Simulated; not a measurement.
# Bilayer MgTi3S6: surface electronic structure, part 3 of 3

How far below the vacuum do the levels of bilayer MgTi3S6 lie, and where along the normal do they sit?

DFT, PBE, plane-wave PAW, default files, scalar-relativistic (the session's first sound run).

So far, work function, upper face (eV): step 3 (relaxation) 5.37.

### 4. Layer-resolved bands, DOS and potential (continued)

Maxima picked by a test of local sharpness, so broad peaks and shoulders can be missing; peaks within 0.45 eV of a curve's cut are left out. Valence peaks, by row:

```tsv
photon energy (eV)	binding energy (eV)	height (% of the maximum within 13 eV)	main shell	its share (%)
21.2	6.5	27.6	S 3p	88.46
21.2	3.9	88.19	S 3p	79.64
21.2	2.8	100	S 3p	80.16
21.2	0.2	34.6	Ti 3d	76.69
40.8	12.65	32.67	S 3s	77.31
40.8	6.5	15.56	Ti 3d	65.87
40.8	3.85	75.26	Ti 3d	82.51
40.8	2.85	78.35	Ti 3d	77.44
40.8	0.15	100	Ti 3d	97.88
1487	12.55	100	S 3s	97.35
1487	6.55	19.8	S 3p	66.78
1487	3.95	47.17	S 3p	83.08
1487	2.8	55.63	S 3p	79.69
1487	0.2	10.58	S 3p	40.97
5950	12.55	100	S 3s	97.54
5950	6.6	8.426	S 3s	45
5950	4.05	13.65	S 3p	57.52
5950	2.8	16.93	S 3p	53.25
9252	12.5	100	S 3s	97.49
9252	6.6	7.313	S 3s	51.19
9252	2.8	13.15	S 3s	48.42
```

The planar mean, electrostatic potential oscillates, so the rows of the table below give means over windows of 1.57 Å about each position, cut where the curve ends. Its maxima inside the range that stand out by 2 % of the span (Å: eV): 12.6: 4.39, 16.1: -4.86, 17.7: -4.00, 19.1: -3.94, 20.7: -4.85. Its minima: 9.8: -8.89, 15.3: -9.30, 16.8: -7.47, 18.4: -10.5, 20.0: -7.45, 21.5: -9.29.

From the Fermi level. Table of planar mean, electrostatic potential by z; means over each step:

z (Å), planar mean, electrostatic potential (eV) and a bar from the least value:
```
     0.79        5.6 ##############################
     2.35        5.8 ##############################
     3.92        5.8 ##############################
     5.49        5.7 ##############################
     7.06        4.5 ###########################
     8.63       -5.5 ######
    10.20       -7.5 #
    11.77       -1.1 ###############
    13.34       -1.1 ###############
    14.91       -8.1 
    16.48       -6.5 ####
    18.05       -7.1 ##
    19.62       -6.2 ####
    21.19       -7.4 ##
    22.76       -5.5 ######
    24.33        4.5 ###########################
    25.90        5.4 #############################
    27.47        5.4 #############################
    29.04        5.4 #############################
    30.61        5.5 #############################
```

The intensity has structure finer than the step of the table below, so its rows give means over 1 eV, whole bins alone (the curve runs from -17.2 to 1.43 eV). Peaks (eV: height): S K-beta -3.0: 100.0; S K-beta, E along x -3.8: 102; S K-beta, E along y -3.8: 102; S K-beta, E along z -2.9: 104; S L2,3 -12.5: 99.9.

Shapes are the site's partial DOS without matrix elements, which overweights lines from ligand s bands. Intensity against emission energy less the core level's binding energy, zero at the Fermi level; means over each step; values in % of the unpolarised maximum:

```tsv
emission energy less the core level's binding energy (eV)	S K-beta	S K-beta, E along x	S K-beta, E along y	S K-beta, E along z	S L2,3	Ti L-alpha	Mg L2,3
-16	0.602	0.589	0.589	0.626	11.2	0.941	16.2
-15	0.842	0.821	0.821	0.882	31.3	2.14	39.1
-14	1.16	1.11	1.11	1.27	61.9	4.58	33.3
-13	1.55	1.40	1.40	1.86	87.5	8.08	13.9
-12	1.74	1.57	1.57	2.07	80.0	8.72	5.44
-11	1.83	1.76	1.76	1.97	25.9	3.59	2.95
-10	2.42	2.40	2.40	2.47	8.48	1.79	2.66
-9	3.94	3.93	3.93	3.94	4.32	1.74	4.06
-8	8.75	8.78	8.78	8.67	2.91	2.98	16.2
-7	23.0	22.9	22.9	23.3	3.31	8.33	78.8
-6	39.8	38.6	38.6	42.2	3.61	15.9	49.9
-5	68.4	68.3	68.3	68.7	4.43	40.7	18.5
-4	91.6	98.4	98.4	78.1	4.50	74.1	10.5
-3	97.7	97.3	97.4	98.4	5.64	94.5	8.33
-2	68.6	66.4	66.4	72.8	3.68	52.7	3.82
-1	31.4	27.9	27.8	38.3	1.33	33.0	3.12
0	12.6	10.5	10.5	16.3	1.05	55.1	8.89
```

Recipe: projected DOS times atomic cross section and asymmetry factor (linear light, 10° from the polarisation), occupied states only, Fermi edge at 77 K, a Lorentzian width of 0.05 eV growing by 0.08 eV per eV of binding energy, and a resolution of 0.6 eV. Each atom is damped by exp[−depth/(λ cos θ)], θ = 45° from the normal, λ from the universal curve. Curves are cut 10 eV under the photon energy, above any shell that the free atom's threshold puts out of reach, or at the lower edge of the window: 11.2 eV at 21.2 eV, 17.2 eV at 40.8 eV, 17.2 eV at 1486.7 eV, 17.2 eV at 5950 eV and 17.2 eV at 9251.7 eV. A star in tables and legends marks shells that hold the states left over by the projection (1.2 % of the filled ones), a stand-in for orbitals that the files don't project on. Matrix elements of the solid and inelastic losses aren't modelled, nor non-dipole terms, which matter above 3 keV.

How the area divides among the shells (%):

```tsv
shell	21.2 eV	40.8 eV	1486.7 eV	5950 eV	9251.7 eV
S 3s	0.0	18.6	63.1	86.1	89.1
S 3p	78.2	11.9	30.9	8.7	5.4
Ti 4s	0.2	0.8	2.3	4.2	4.7
Ti 3d	21.4	68.3	2.7	0.3	0.1
```

Regions along c: top from 20.7 to 26.8 Å, middle from 13.5 to 17.7 Å, bottom from 4.5 to 10.6 Å.

States with weight above 0.08 nearest the zero at K of the zone, within the window kept, -7.2 to 2.1 eV (levels that the program groups as degenerate share a row):

```tsv
E (eV)	weight, total	weight, top	weight, middle	weight, bottom
0.52	1.00	0.41	0.46	0.00
0.53	1.00	0.39	0.46	0.00
0.62	1.00	0.20	0.76	0.01
0.63	1.00	0.69	0.22	0.00
0.78	1.00	0.00	0.01	0.88
0.95	1.00	0.48	0.43	0.01
0.96	1.00	0.41	0.50	0.01
1.35	1.00	0.00	0.02	0.86
1.40	1.00	0.00	0.02	0.90
2.01	1.00	0.11	0.76	0.03
```

States with weight above 0.08 nearest the zero at Γ of the zone, within the window kept, -7.2 to 2.1 eV (levels that the program groups as degenerate share a row):

```tsv
E (eV)	weight, total	weight, top	weight, middle	weight, bottom
-0.32	1.00	0.00	0.00	0.54
-0.32	1.00	0.00	0.00	0.54
0.07	1.00	0.03	0.96	0.00
0.07	1.00	0.04	0.95	0.00
0.07	1.00	0.88	0.03	0.00
0.07	1.00	0.87	0.04	0.00
0.25	1.00	0.00	0.00	0.90
0.25	1.00	0.00	0.00	0.90
0.47	1.00	0.74	0.01	0.00
0.59	1.00	0.01	0.72	0.14
```

States with weight above 0.08 nearest the zero at M of the zone, within the window kept, -7.2 to 2.1 eV (levels that the program groups as degenerate share a row):

```tsv
E (eV)	weight, total	weight, top	weight, middle	weight, bottom
-0.45	1.00	0.57	0.24	0.02
-0.36	1.00	0.26	0.55	0.06
0.08	1.00	0.00	0.04	0.74
1.07	1.00	0.00	0.99	0.00
1.07	1.00	0.98	0.00	0.00
1.17	1.00	0.00	0.00	0.97
1.22	1.00	0.41	0.44	0.00
1.31	1.00	0.45	0.51	0.00
1.48	1.00	0.00	0.00	0.93
1.68	1.00	0.32	0.41	0.00
```

The largest force component on a free atom is 0.118 eV/Å. The relaxation held a dispersion term that this run leaves out, so the two needn't agree; the term doesn't enter the levels. At the Fermi level the DOS is 7.01 states/eV a cell, and on the broadened curves Ti 3d holds 80 % of the total there.

### 5. With RPBE

This step: DFT, RPBE, plane-wave PAW, default files, scalar-relativistic.

The run is repeated with RPBE on the same cell, to see how much the levels hang on the functional.

File input.yaml:

```yaml
crystal:
  lattice:
    - [3.495778066, 0.0, 0.0]
    - [1.747570513, 3.028102534, 0.0]
    - [0.0, 0.0, 30.8062184783]
  atoms:
    - { symbol: S, position: [0.666554148, 0.6671274116, 0.7408722947] }
    - { symbol: Ti, position: [0.9999042707, 0.0005479948, 0.6981971361] }
    - { symbol: S, position: [0.3332013917, 0.3338604373, 0.6467385049] }
    - { symbol: Mg, position: [0.9998587114, 0.0004721038, 0.5965757763] }
    - { symbol: S, position: [0.6665351583, 0.6671481395, 0.5464905991] }
    - { symbol: Ti, position: [-0.0001240315, 0.0004415833, 0.4950286075] }
    - { symbol: S, position: [0.3332035911, 0.3338878988, 0.4525614435] }
    - { symbol: S, position: [0.6665835645, 0.6672788661, 0.3640183016] }
    - { symbol: Ti, position: [-7.97238e-05, 0.0007677792, 0.3192920861] }
    - { symbol: S, position: [0.3332117246, 0.3340589375, 0.2746743382] }
kpoints:
  mp_grid: { grid: [12, 12, 1] }
scf:
  occupations: { method: fermi_dirac, width: 0.05 }
  n_extra_bands: 11
hamiltonian:
  xc: rpbe
  pseudopotentials: { kind: paw }
output:
  forces: true
  write_potential: true
  volumetric_format: []
  eigenstates:
    kpoints:
      - [-0.33333333, 0.33333333, 0.0]
      - [-0.36666667, 0.31666667, 0.0]
      - [-0.4, 0.3, 0.0]
      - [-0.43333333, 0.28333333, 0.0]
      - [-0.46666667, 0.26666667, 0.0]
      - [0.5, 0.25, 0.0]
      # [... 40 more points ...]
      - [-0.36666667, 0.26666667, 0.0]
      - [-0.35, 0.3, 0.0]
    e_range: [-8.0, 4.0]
    unfold:
      supercell_matrix: [[1, 0, 0], [0, 1, 0], [0, 0, 1]]
      layers:
        axis: 3
        edges: [0.14483, 0.342572, 0.439368, 0.576179, 0.672467, 0.870716]
efield:
  axis: 3
  dipole_correction: true
```

The run is started by

```sh
dft run input.yaml --threads 4 --pin off --max-ram 12288MiB --backend cpu --events-out ev --progress --plain --runs-dir out
```

Numbers of over 12 decimals in the logs are rounded to 6 here.

Log:

```text
[...]
Crystal: 10 atoms, lattice volume = 326.102 Å³
Basis set: ecut = 420 eV, 6349 PW (Γ), exchange–correlation on 48×48×432 points (8 copies of the dense FFT grid, shifted against one another)
Bands: 52, of which v1, the nominal top of the filled ones, is band 41 counted from 1 (40 counted from 0)
Symmetry: 1 space group operations
[...]
k-points: 74 of 144 (time reversal used)
[...]
SCF iter   1: F=—  HF=-14884.631754 eV  |F-HF|=—  |Δ(HF+E_count)|=         —  Δρ=4.87e-3  dr2=6.59e-1  ethr=1.77e-3  p=0.046 e·Å  D=2.56e-2 V/Å  ΔV_dip=-0.79 eV  dr2_dipole=2.91e-1  V_vac-E_F(+/−)=5.09/5.88 eV  ⟨swp⟩=9.2  Hψ=18058  notcnv=0
[...]
SCF iter  13: F=-14884.601564 eV  HF=-14884.601564 eV  |F-HF|=7.04e-8  |Δ(HF+E_count)|=   9.39e-9  Δρ=1.33e-6  dr2=6.44e-8  ethr=1.22e-10  p=0.022 e·Å  D=1.22e-2 V/Å  ΔV_dip=-0.38 eV  dr2_dipole=3.60e-8  V_vac-E_F(+/−)=5.28/5.66 eV  ⟨swp⟩=16.2  Hψ=31081  notcnv=0
SCF 1 converged in 13 iterations: F = -14884.601564 eV  dr2 = 6.44e-8
[...]
SCF converged after 13 iterations
Free energy (F): -14884.601564 eV
[...]
Internal energy: -14884.543352 eV  (E = F + TS)
E sigma→0 (E₀):  -14884.572458 eV
Entropy (-TS):   -0.058212 eV (-5.821 meV/atom)
Fermi energy:    2.708149 eV
Dipole field:    D = 0.012449 V/Å  (p = 0.022434 e·Å, saw-weighted, corrected)
Work function:   Φ+ = 5.2752 eV   Φ− = 5.6587 eV
[...]
--- Forces (eV/Å), atoms counted from 1 ---
  atom   1  S      0.00035259     0.00018947     0.32155188
  atom   2  Ti    -0.00074120    -0.00040138     0.12566694
  atom   3  S      0.00025455     0.00011431    -0.00506778
  atom   4  Mg     0.00037309     0.00042896     0.00557860
  atom   5  S     -0.00034455    -0.00067033     0.02292693
  atom   6  Ti     0.00043901     0.00086022    -0.02444220
  atom   7  S     -0.00028505    -0.00048866    -0.07393605
  atom   8  S      0.00014871     0.00087430     0.02393718
  atom   9  Ti    -0.00042013    -0.00052025    -0.09605610
  atom  10  S      0.00022317    -0.00038668    -0.30018223
  max |Σ_I F_I| component: 2.28e-5 eV/Å
--- Band table (eV; the first three rows and the last of 74) ---
  k-point 0: bands = [... 37 lower, 1.6076, 2.3493, 2.3509, 2.7766, 2.7782, 2.7789, 2.7804, 2.9581, ... 7 higher]
  k-point 1: bands = [... 37 lower, 1.6807, 1.7735, 2.0216, 2.7761, 2.8051, 2.9074, 2.9349, 3.1181, ... 7 higher]
  k-point 2: bands = [... 37 lower, 0.8001, 1.5668, 1.8184, 2.6990, 2.7578, 3.1147, 3.1729, 3.2107, ... 7 higher]
  k-point 73: bands = [... 37 lower, 0.1206, 0.7993, 0.9670, 2.2627, 2.3442, 2.7926, 3.7785, 3.7792, ... 7 higher]
```

Elapsed: 74 s, on 4 threads of Arm Neoverse V1, shared host; peak memory 1.2 GiB.

Numbers from this step:

```
free energy               : -14884.6016 eV
energy at zero smearing   : -14884.5725 eV
smearing term TS          : 0.05821 eV
Fermi energy              : 2.708 eV
work function, upper face : 5.278 eV
work function, lower face : 5.655 eV
```

A(k,E), total over k along the path and E. Zero: Fermi level.

Values in eV⁻¹, 12 rows by 16 columns, each cell a mean:
```
2.8 2.9 3.3 3.9 3.3 1.7 0.5 0.9 2.5 2.7 2.5 2.9 3.1 3.5 3.4 2.8
6.7 6.5 5.7 4.6 4.2 3.5 2.1 2.8 4.1 4.6 5.2 5.6 5.8 6.0 6.8 6.8
3.1 3.3 4.0 4.6 5.3 6.5 8.1 7.3 5.7 4.4 2.6 1.7 1.6 2.6 2.9 2.9
0.2 0.2 0.3 0.8 1.4 2.5 3.0 3.0 1.9 1.4 1.7 2.1 2.2 1.2 0.3 0.2
0.2 0.5 1.2 1.1 1.8 2.3 4.2 2.9 1.9 1.8 2.3 2.1 1.7 0.8 0.3 0.2
3.5 2.9 3.0 4.4 4.9 4.3 2.6 3.7 4.6 4.5 3.5 2.9 3.2 3.4 3.1 3.5
3.8 5.3 5.1 4.1 3.9 4.3 4.3 4.2 4.5 3.9 4.0 4.6 4.7 5.3 5.5 3.8
5.2 3.7 4.2 5.4 4.7 4.4 3.9 4.1 4.4 5.0 5.2 4.6 4.5 3.9 3.8 5.3
3.7 4.6 4.0 2.9 3.0 1.5 1.3 1.3 2.2 2.9 2.6 3.0 2.3 3.3 4.1 3.7
2.1 1.9 1.9 1.6 0.6 1.0 1.1 1.1 0.8 1.1 1.7 1.7 2.5 2.2 2.0 2.1
2.6 2.2 1.7 1.2 1.1 0.7 0.3 0.5 0.9 1.1 1.7 1.6 1.0 1.1 1.8 2.6
0.1 0.2 0.1 0.1 0.2 0.5 0.9 0.8 0.3 0.1 0.1 0.8 1.4 1.3 0.6 0.2
```
Columns: k along the path (Å⁻¹) from 0 to 2.83; rows upwards: E (eV) from -7.7 to 2.24.

Peaks of A(k,E) at the labelled points: for each region the eleven nearest the zero at most, each over 6 % of that point's highest, and the highest may be left out; weight and spread sum the levels within three half widths or 0.3 eV, so near peaks share levels. Peaks of the spectral function, the first 40 of 113 rows:

```tsv
point	weight on	E (eV)	A (1/eV)	weight near the peak	rms spread of levels (eV)
K	total	-3.6	6.307	2	0.049
K	total	-3.56	6.285	2	0.049
K	total	-2.84	8.687	3	0.115
K	total	-2.6	6.44	5	0.193
K	total	-2.46	7.096	3	0.094
K	total	0.6	12.64	5	0.095
K	total	0.78	8.058	7	0.169
K	total	0.94	9.82	3	0.077
K	total	1.36	8.02	2	0.022
K	total	2.02	7.996	2	0.015
K	top	-6.16	0.691	0.166	0.002
K	top	-5.74	0.369	0.078	0
K	top	-4.88	2.015	0.499	0.013
K	top	-4.22	3.111	0.81	0.045
K	top	-3.54	3.148	0.935	0.046
K	top	-2.84	3.836	0.948	0.003
K	top	0.62	5.057	1.697	0.052
K	top	0.94	3.885	0.893	0.003
K	top	2.02	3.401	0.853	0.01
K	middle	-6.16	3.66	0.878	0.002
K	middle	-5.74	2.076	0.476	0
K	middle	-4.92	3.447	0.878	0.018
K	middle	-4.38	2.902	0.96	0.103
K	middle	-3.62	2.234	0.656	0.046
K	middle	-2.86	2.137	0.574	0.077
K	middle	-2.48	0.55	0.187	0.092
K	middle	0.6	5.788	1.909	0.05
K	middle	0.94	4.076	0.943	0.017
K	middle	2	3.466	0.874	0.01
K	bottom	-4.38	2.308	1.651	0.104
K	bottom	-4.14	4.292	1.651	0.104
K	bottom	-3.62	0.819	0.195	0.044
K	bottom	-2.84	1.031	0.674	0.108
K	bottom	-2.58	2.989	1.928	0.143
K	bottom	-2.38	4.25	1.767	0.098
K	bottom	0.78	3.672	0.914	0.032
K	bottom	1.36	6.528	1.76	0.022
Γ	total	-2.46	4.471	1	0
Γ	total	-1.84	9.869	4	0.078
Γ	total	-1.7	9.883	4	0.078
```

The planar mean, electrostatic potential oscillates, so the rows of the table below give means over windows of 1.57 Å about each position, cut where the curve ends. Its maxima inside the range that stand out by 2 % of the span (Å: eV): 12.6: 4.24, 16.1: -4.98, 17.7: -4.12, 19.1: -4.07, 20.7: -4.97. Its minima: 9.8: -8.99, 15.3: -9.40, 16.8: -7.53, 18.4: -10.6, 20.0: -7.52, 21.5: -9.39.

From the Fermi level. The planar mean, electrostatic potential by z; means over each step:

```tsv
z (Å)	planar mean, electrostatic potential (eV)
0.79	5.53
2.35	5.65
3.92	5.66
5.49	5.65
7.06	4.37
8.63	-5.58
10.20	-7.62
11.77	-1.23
13.34	-1.22
14.91	-8.25
16.48	-6.59
18.05	-7.26
19.62	-6.27
21.19	-7.52
22.76	-5.59
24.33	4.39
25.90	5.27
27.47	5.28
29.04	5.28
30.61	5.37
```

Levels are drawn here with a half width of 0.08 eV, so heights of A(k,E) don't compare between steps with other widths.

The two runs compared:

```tsv
quantity	this run	base run	difference
work function, upper face (eV)	5.2779	5.3745	-0.0966
work function, lower face (eV)	5.6552	5.7527	-0.0975
```

One result that differs is the work function, upper face, 5.28 eV against 5.37 eV.

### 6. Results

```
work function : 5.37 eV (other face 5.75 eV)
```

The Fermi level of bilayer MgTi3S6 lies 5.37 eV (other face 5.75 eV) below the vacuum. At 21.2 eV the valence spectrum has its highest listed peaks within 10.8 eV at 0.2 eV (Ti 3d), 2.8 eV (S 3p), 3.9 eV (S 3p) and 6.5 eV (S 3p). At 1486.7 eV the valence spectrum has its highest listed peaks within 13 eV at 2.8 eV (S 3p), 4.0 eV (S 3p) and 12.6 eV (S 3s). The shell named is the one with most of the intensity, cross sections included, not always the one with most states there. In the main run, from 1486.7 eV towards hard X-rays the S 3s share grows by 26 points, as its cross section falls more slowly with photon energy than those of the shells it gains on. With RPBE, the work function moves from 5.37 to 5.28 eV. The run has no spin polarisation and ends without a clear gap; magnetic or distorted states weren't searched for. The structure comes from a computed Materials Project entry, not from a measurement. The in-plane lattice is the parent's, not this functional's own. Small or evenly spaced maxima in the DOS and spectra can be ripples of the k-mesh.

[Logs are printed without paths, hosts, clocks, repeated set-up lines and the standing remarks that a program may print on its own settings, such as how far it seeks lower states.]

[Hosts, paths, dates, database ids (printed as entryN), source tags and the programs' standing remarks are cut or masked in the printed files.]

[Maps of the electrostatic potential energy from the program leave out the sawtooth potential of an applied field or a dipole correction, so their vacuum need not be flat; work functions include it.]
